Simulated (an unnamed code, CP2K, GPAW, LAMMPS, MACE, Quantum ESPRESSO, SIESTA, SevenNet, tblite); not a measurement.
**Liquid 37SiO2-42B2O3-11CaO-11Na2O (mol %) at 2300 K (71 atoms): other programs against plane waves**

One geometry of liquid 37SiO2-42B2O3-11CaO-11Na2O (mol %) at 2300 K (71 atoms) is solved by several programs and methods. How far do their forces lie from a plane-wave PBE run?

Results are calculated, not measured.

**1. The cell**

The cell holds 71 atoms (7 Si, 16 B, 2 Ca, 4 Na and 42 O), with edges of 9.48, 9.48 and 9.48 Å. Recipe: 71 atoms (7 Si, 16 B, 2 Ca, 4 Na, 42 O) placed at random at 2.21 g/cm³, melted at 3000 K for 20 ps at fixed volume with the Buckingham and Coulomb pair potential of Guillot and Sator (Geochim. Cosmochim. Acta 71, 1249 (2007)) with the boron terms of Wang et al. (J. Non-Cryst. Solids 498, 294 (2018)). Snapshot at the end of a hold of 10 ps at 2300 K and zero pressure. The density is 2.36 g/cm³.

**2. The reference input**

Quantum ESPRESSO 7.5: Kohn-Sham DFT, PBE, SSSP efficiency 1.3.0 pseudopotentials, plane waves. Its input, pw.in:

```
&control
  calculation = 'scf'
  pseudo_dir = './pseudo'
  outdir = './tmp'
  disk_io = 'none'
  tprnfor = .true.
  tstress = .true.
/
&system
  ibrav = 0
  nat = 71
  ntyp = 5
  ecutwfc = 60
  ecutrho = 480
  nosym = .true.
  occupations = 'smearing'
  smearing = 'fd'
  degauss = 0.003675
/
&electrons
  conv_thr = 3.5e-07
  electron_maxstep = 100
  mixing_beta = 0.4
  mixing_mode = 'plain'
  diagonalization = 'david'
/
ATOMIC_SPECIES
Si 28.085 Si.upf
B 10.810 B.upf
Ca 40.078 Ca.upf
Na 22.990 Na.upf
O 15.999 O.upf
CELL_PARAMETERS angstrom
9.48399 0.00000 0.00000
0.00000 9.48399 0.00000
0.00000 0.00000 9.48399
ATOMIC_POSITIONS crystal
Si 0.82160 0.16942 0.28977
Si 0.09089 0.82962 0.55837
Si 0.74673 0.70053 0.58696
Si 0.85977 0.26125 0.66613
[... 65 atom lines left out ...]
O 0.00484 0.89332 0.68151
O 0.24605 0.13212 0.29998
K_POINTS gamma
```

```console
$ OMP_NUM_THREADS=1 mpirun -np 2 pw.x -in pw.in > output.txt
```

The job ended after 3.2 min (2 MPI ranks of Arm Neoverse V2, shared host; peak memory 2.2 GiB).

It converged with an r.m.s. force component of 1.9 eV/Å and a pressure of -5.4 GPa.

Its highest filled and lowest empty levels lie 0.88 eV apart on its k-points.

**3. What was run beside it**

- CP2K 2026.2: Gaussian basis with GTH pseudopotentials and a plane-wave density; labels give functional, basis (MOLOPT sets; SR short-range, UZH the newer set with its own potentials), grid cutoff/relative cutoff and solver (OT: orbital transformation; TRS4, TC2, SIGN: linear-scaling purification with its sparsity filter), or its built-in tight binding.
- GPAW 26.7.0: PAW with atomic orbitals (LCAO), plane waves or a real-space grid of spacing h.
- MACE: machine-learned potential, published weights.
- SIESTA 5.4.2: numerical atomic orbitals, whose automatically made sets are far from complete, with PseudoDojo norm-conserving potentials that we converted to its format (checked against plane waves on the same files for H, C, O, Si, Ge and Ca alone); labels give functional, basis size, energy shift and mesh cutoff.
- SevenNet: machine-learned potential, published weights.
- tblite 0.8.0: extended tight binding, driven from Python.

All use the same cell and atoms, and the electronic-structure runs the same k-mesh.

**4. Side by side**

Differences are against the reference: forces as r.m.s. over components, share as that over the reference's r.m.s. force, slope as the fitted ratio of a run's forces to the reference's.

| run | Δ force, r.m.s. (meV/Å) | share (%) | slope | Δ pressure (GPa) | Δ gap (eV) | cores | CPU time | memory (GiB) |
| --- | --- | --- | --- | --- | --- | --- | --- | --- |
| reference | - | - | - | - | - | 2 | 6.4 min | 2.2 |
| CP2K GFN1-xTB, OT DIIS | 1084 | 56.9 | 0.816 | -27.8 | - | - | - | - |
| CP2K PBE, DZVP-MOLOPT-SR, 800/50 Ry, OT CG | 145 | 7.62 | 1.008 | 1.26 | -0.168 | - | - | - |
| CP2K PBE, DZVP-UZH, 280/50 Ry, OT CG (coarse) | 1153 | 60.5 | 1.015 | 1.96 | -0.140 | - | - | - |
| CP2K PBE, DZVP-UZH, 800/50 Ry, OT CG | 139 | 7.32 | 1.007 | 1.31 | -0.141 | - | - | - |
| CP2K PBE, SZV-MOLOPT-SR, 800/50 Ry, OT CG (coarse) | 1218 | 63.9 | 1.188 | 20.8 | -0.462 | - | - | - |
| GPAW LDA, LCAO dzp, h 0.18 Å | 188 | 9.86 | 1.020 | - | -0.135 | - | - | - |
| GPAW PBE, LCAO dzp, h 0.18 Å | 292 | 15.3 | 1.040 | - | -0.120 | - | - | - |
| GPAW PBE, LCAO dzp, h 0.18 Å, other mixer settings | 293 | 15.4 | 1.040 | - | -0.121 | - | - | - |
| GPAW PBE, LCAO dzp, h 0.25 Å (coarse) | 1182 | 62.0 | 1.084 | - | -0.123 | - | - | - |
| GPAW PBE, LCAO szp(dzp), h 0.18 Å (coarse) | 614 | 32.2 | 1.054 | - | -0.322 | - | - | - |
| MACE MP-0b2 small potential | 354 | 18.6 | 0.952 | 0.615 | - | - | - | - |
| MACE MP-0b3 medium potential | 336 | 17.6 | 0.927 | 0.658 | - | - | - | - |
| SIESTA PBE, DZP, shift 0.01 Ry, mesh 100 Ry (coarse) | 214 | 11.2 | 1.027 | 1.88 | -0.146 | - | - | - |
| SIESTA PBE, DZP, shift 0.01 Ry, mesh 500 Ry | 203 | 10.7 | 1.029 | 1.76 | -0.149 | - | - | - |
| SIESTA PBE, SZ, shift 0.01 Ry, mesh 500 Ry (coarse) | 1359 | 71.3 | 1.156 | 18.5 | - | - | - | - |
| SIESTA PBE, SZP, shift 0.01 Ry, mesh 500 Ry (coarse) | 768 | 40.3 | 1.093 | 8.26 | -0.246 | - | - | - |
| SevenNet l3i5 potential | 227 | 11.9 | 0.971 | -0.004 | - | - | - | - |
| tblite GFN1-xTB | 573 | 30.1 | 0.830 | 1.56 | - | - | - | - |
| tblite GFN2-xTB | 824 | 43.3 | 0.707 | -3.14 | - | - | - | - |

Rows marked coarse were listed beforehand as settings not expected to be converged; some can still land near the reference.

Runs without a result: CP2K PBE, DZVP-MOLOPT-SR, 800/50 Ry, TRS4 filter 1e-05, SCF 1e-06 (not converged); CP2K PBE, DZVP-MOLOPT-SR, 800/50 Ry, TRS4 filter 1e-07, SCF 1e-07 (not converged); CP2K PBE, DZVP-MOLOPT-SR, 800/50 Ry, TRS4 filter 1e-04, SCF 1e-05 (not converged).

CPU time is summed over cores on shared hosts, so it is rough.

**5. Findings**

Forces lie from 7.3 % (CP2K PBE, DZVP-UZH, 800/50 Ry, OT CG) to 71 % (SIESTA PBE, SZ, shift 0.01 Ry, mesh 500 Ry, coarse) of the reference's r.m.s. force of 1.9 eV/Å away from it. The PBE runs in local orbitals, coarse settings apart, differ by 7.3 % (CP2K PBE, DZVP-UZH, 800/50 Ry, OT CG) to 15 % (GPAW PBE, LCAO dzp, h 0.18 Å, other mixer settings); basis, grid and potentials can all enter. Tight binding differs by 30 % (tblite GFN1-xTB) to 57 % (CP2K GFN1-xTB, OT DIIS); it is another model, with fitted parameters of its own, and the xTB methods hold dispersion. Machine-learned potentials differ by 12 % (SevenNet l3i5 potential) to 19 % (MACE MP-0b2 small potential); they were trained on other programs' data.

Rows with another functional or a dispersion term differ by 9.9 % (GPAW LDA, LCAO dzp, h 0.18 Å), which mixes the change of model with differences of basis and potentials. Runs with settings chosen to be coarse differ by 11 % (SIESTA PBE, DZP, shift 0.01 Ry, mesh 100 Ry) to 71 % (SIESTA PBE, SZ, shift 0.01 Ry, mesh 500 Ry), their programs' other errors included. From CP2K PBE, DZVP-UZH, 280/50 Ry, OT CG to the finer CP2K PBE, DZVP-UZH, 800/50 Ry, OT CG the share falls from 61 to 7.3 %. From GPAW PBE, LCAO dzp, h 0.25 Å to the finer GPAW PBE, LCAO dzp, h 0.18 Å, other mixer settings the share falls from 62 to 15 %. Pressures at PBE, coarse settings apart, lie +1.26 to +1.76 GPa from the reference's. Gaps at PBE, coarse settings apart, lie -0.17 to -0.12 eV from the reference's. A pressure off by over 25 GPa (CP2K GFN1-xTB, OT DIIS) is no usable stress for this cell.

**Limits.** Periodic xTB results under one method name differ between programs and library versions. The potentials hold different valence shells: 384 electrons in the reference, 376 in GPAW; this bears on differences. The reference's pressure holds the uncorrected Pulay stress of its 60 Ry basis, so small pressure differences may be the reference's own error. The frame stands for 2300 K, but pressures are static and levels are smeared at 580 K. Machine-learned potentials mimic data converged in k, so the reference's own k-point error enters their differences. The network of bonds at the start is that of the classical potential that made the cell, and needn't be the one that DFT or experiment would give. The reference's stress is far from hydrostatic: its diagonal is -8.6, -0.4, -7.2 GPa, compression counted positive. The electronic-structure runs sample only Γ, in a cell whose shortest periodic width is 9 Å. Where levels are smeared, the DFT runs use Fermi–Dirac occupations at 580 K (0.05 eV), and energies are free energies. The reference's cutoffs and mesh weren't converged further here.

[Logs are printed without paths, hosts, clocks, repeated set-up lines and the standing remarks that a program may print on its own settings, such as how far it seeks lower states.]

[Hosts, paths, dates, database ids (printed as entryN), source tags and the programs' standing remarks are cut or masked in the printed files.]

[Cells were taken only where this reference lay near another plane-wave run.]
